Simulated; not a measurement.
# Angle-resolved view of monolayer FeSi2Se4, part 4 of 4

Wanted: the bands by layer, the work function or ionisation potential, and valence spectra of monolayer FeSi2Se4.

DFT, PBE, plane-wave PAW, default files, scalar-relativistic (the session's first sound run).

So far, work function, upper face (eV): step 3 (relaxing the atoms) 4.74; step 4 (layer-resolved bands, DOS and potential) 4.75.

### Step 5. With LDA (continued)

Level of this step: DFT, LDA, plane-wave PAW, default files, scalar-relativistic.

A(k,E), total, spin up over k along the path and E. Zero: Fermi level.

Ten even steps from '_' (0.0 eV⁻¹) to '@' (6.1 eV⁻¹), each cell a mean:
```
::::--::::__..--::::::::----++==--....====..::::::::::==--::
++++++****++::::--::--++++==::::----++==::==--......::::--++
++==--::::--++++++++==--..________====--::::--==++++--==**++
__..::::::::====......__________::::__::==--======++++**::..
______________..==..__..::::::----________::::......::______
________________..====----::::::____________..::::::..______
________________..----::::::::::..__________________________
::::::________::..______________..::::::::::::::::::::::::::
____..::--====--::----::________________....::::::::::______
::::::::::..__..--::::--++##++++++++--::::..________..::::::
------------==**++++==--::::======++++==::..____________..::
%%%%##****%%@@%%####%%@@%%####****++++##%%##****########%%%%
====++##%%##**++++++++++++======--------++%%%%##**##%%**====
--==++++++++++++********##++======**####**++%%@@@@%%%%**==--
**++++######****##@@@@%%%%@@######++--==****==------==**##**
++##**==::____--==....::--==**##%%%%@@**++++**####**==----++
==--::::____--::__________::======++****++--........====++==
****--::==##--__________::::__________::--==++==----==******
____::==--....::::::::::______________________..::::..______
__________________________::::::::::..______________________
________..::::::::::::::::____________::..__________________
____..::..______________________________..::________________
```
Columns: k along the path (Å⁻¹) from 0 to 2.71 (not evenly spaced); rows upwards: E (eV) from -7.7 to 3.7.

Peaks of A(k,E) at the labelled points: for each region the eleven nearest the zero at most, each over 6 % of that point's highest, and the highest may be left out; weight and spread sum the levels within three half widths or 0.3 eV, so near peaks share levels. Peaks of the spectral function, the first 40 of 132 rows:

| point | weight on | E (eV) | A (1/eV) | weight near the peak | rms spread of levels (eV) |
| --- | --- | --- | --- | --- | --- |
| X | total | -2.76 | 5.777 | 3 | 0.122 |
| X | total | -2.38 | 16.32 | 6 | 0.088 |
| X | total | -1.92 | 6.668 | 2 | 0.049 |
| X | total | -1.38 | 4.451 | 1 | 0 |
| X | total | -0.22 | 5.327 | 3 | 0.104 |
| X | total | -0.04 | 7.129 | 3 | 0.104 |
| X | total | 0.5 | 4.577 | 1 | 0 |
| X | total | 0.82 | 4.481 | 1 | 0 |
| X | total | 1.5 | 4.291 | 1 | 0 |
| X | total | 2.34 | 11.85 | 4 | 0.063 |
| X | total | 2.94 | 8.499 | 4 | 0.115 |
| X | top | -3.6 | 1.643 | 1.061 | 0.11 |
| X | top | -2.78 | 1.468 | 0.351 | 0.076 |
| X | top | -2.38 | 3.313 | 0.996 | 0.055 |
| X | top | -1.92 | 1.743 | 0.539 | 0.049 |
| X | top | -1.38 | 0.993 | 0.223 | 0 |
| X | top | -0.22 | 0.851 | 0.269 | 0.092 |
| X | top | 0.82 | 0.371 | 0.082 | 0 |
| X | top | 1.5 | 0.55 | 0.122 | 0 |
| X | top | 2.34 | 2.966 | 0.992 | 0.063 |
| X | top | 2.94 | 3.128 | 1.406 | 0.115 |
| X | top | 3.16 | 2.687 | 1.406 | 0.115 |
| X | middle | -2.46 | 7.066 | 3.162 | 0.091 |
| X | middle | -2.4 | 7.211 | 3.162 | 0.091 |
| X | middle | -1.92 | 2.101 | 0.593 | 0.049 |
| X | middle | -1.38 | 1.963 | 0.446 | 0 |
| X | middle | -0.02 | 5.691 | 2.112 | 0.092 |
| X | middle | 0.5 | 4.113 | 0.934 | 0 |
| X | middle | 0.82 | 3.319 | 0.744 | 0 |
| X | middle | 1.5 | 2.73 | 0.653 | 0 |
| X | middle | 2.36 | 3.493 | 1.196 | 0.064 |
| X | middle | 2.96 | 0.871 | 0.476 | 0.11 |
| X | middle | 3.16 | 1.29 | 0.476 | 0.11 |
| Γ | total | -1.88 | 9.986 | 5 | 0.124 |
| Γ | total | -1.76 | 9.647 | 5 | 0.124 |
| Γ | total | -0.86 | 7.141 | 3 | 0.091 |
| Γ | total | -0.34 | 4.802 | 1 | 0 |
| Γ | total | 0.12 | 7.97 | 3 | 0.129 |
| Γ | total | 0.38 | 5.465 | 4 | 0.236 |
| Γ | total | 0.7 | 8.585 | 3 | 0.143 |

From the Fermi level. The planar mean, electrostatic potential by z:

| z (Å) | planar mean, electrostatic potential (eV) |
| --- | --- |
| 0.0 | 5.01 |
| 0.5 | 5.01 |
| 1.0 | 5.01 |
| 1.5 | 5.01 |
| 2.0 | 5.01 |
| 2.5 | 5.01 |
| 3.0 | 5.01 |
| 3.5 | 5.01 |
| 4.0 | 5.01 |
| 4.5 | 5.01 |
| 5.0 | 4.99 |
| 5.5 | 4.93 |
| 6.0 | 4.63 |
| 6.5 | 3.35 |
| 7.0 | -0.891 |
| 7.5 | -4.65 |
| 8.0 | -7.80 |
| 8.5 | -6.15 |
| 9.0 | -3.25 |
| 9.5 | -3.11 |
| 10.0 | -3.52 |
| 10.5 | -6.87 |
| 11.0 | -7.37 |
| 11.5 | -4.10 |
| 12.0 | -0.0107 |
| 12.5 | 3.72 |
| 13.0 | 4.73 |
| 13.5 | 4.95 |
| 14.0 | 5.00 |
| 14.5 | 5.01 |
| 15.0 | 5.01 |
| 15.5 | 5.01 |
| 16.0 | 5.01 |
| 16.5 | 5.01 |
| 17.0 | 5.01 |
| 17.5 | 5.01 |
| 18.0 | 5.01 |
| 18.5 | 5.01 |

Levels are drawn here with a half width of 0.08 eV, so heights of A(k,E) don't compare between steps with other widths.

Side by side:

| quantity | this run | base run | difference |
| --- | --- | --- | --- |
| work function, upper face (eV) | 5.0127 | 4.7498 | 0.263 |
| work function, lower face (eV) | 5.0127 | 4.7498 | 0.263 |

The two runs differ clearly in the work function, upper face: 5.01 eV against 4.75 eV.

The cell carries a net spin moment of 3.67 μB and an absolute one of 3.71 μB.

### Step 6. Outcome

```yaml
work_function: 4.75 eV
fe_3d_centre_of_the_filled_part_above_minus_10_ev_from_the_plotted_curve_layer_3: -2.44 eV
```

In words: The Fermi level of monolayer FeSi2Se4 lies 4.75 eV below the vacuum. At 21.2 eV the valence spectrum has its highest listed peaks within 10.8 eV at 0.3 eV (Se 4p), 2.5 eV (Se 4p), 3.5 eV (Se 4p) and 5.2 eV (Se 4p). At 1486.7 eV the valence spectrum has its highest listed peaks within 13 eV at 0.2 eV (Se 4p), 2.5 eV (Se 4p), 3.5 eV (Se 4p), 5.2 eV (Se 4p) and 8.8 eV (mixed, Se 4s leading), and the deeper Se 4s line at 13.3 eV is higher still. The shell named is the one with most of the intensity, cross sections included, not always the one with most states there. In the main run, from 1486.7 eV towards hard X-rays the Se 4s share grows by 31 points, as its cross section falls more slowly with photon energy than those of the shells it gains on. With LDA, the work function moves from 4.75 to 5.01 eV. The state is magnetic, reached from one typed start. The structure comes from a computed Materials Project entry, not from a measurement. Small or evenly spaced maxima in the DOS and spectra can be ripples of the k-mesh.

Wall times in the study that this comes from, which may hold more runs than are used here (FeSi2Se4, 7 atoms, cutoff 420 eV), all on 8 threads of Arm Neoverse V2, shared host:

| run | level | k-mesh | wall time |
| --- | --- | --- | --- |
| SCF | PBE, spin-polarised | 6×4×4 | 13 s |
| relaxation of atoms | PBE+D3(BJ), spin-polarised | 8×6×1 | 38 s |
| SCF, states at listed k-points and DOS | PBE, spin-polarised | 10×6×1 | 44 s |
| SCF and states at listed k-points | LDA, spin-polarised | 10×6×1 | 50 s |

[Logs are printed without paths, hosts, clocks, repeated set-up lines and the standing remarks that a program may print on its own settings, such as how far it seeks lower states.]

[Hosts, paths, dates, database ids (printed as entryN), source tags and the programs' standing remarks are cut or masked in the printed files.]

[Maps of the electrostatic potential energy from the program leave out the sawtooth potential of an applied field or a dipole correction, so their vacuum need not be flat; work functions include it.]
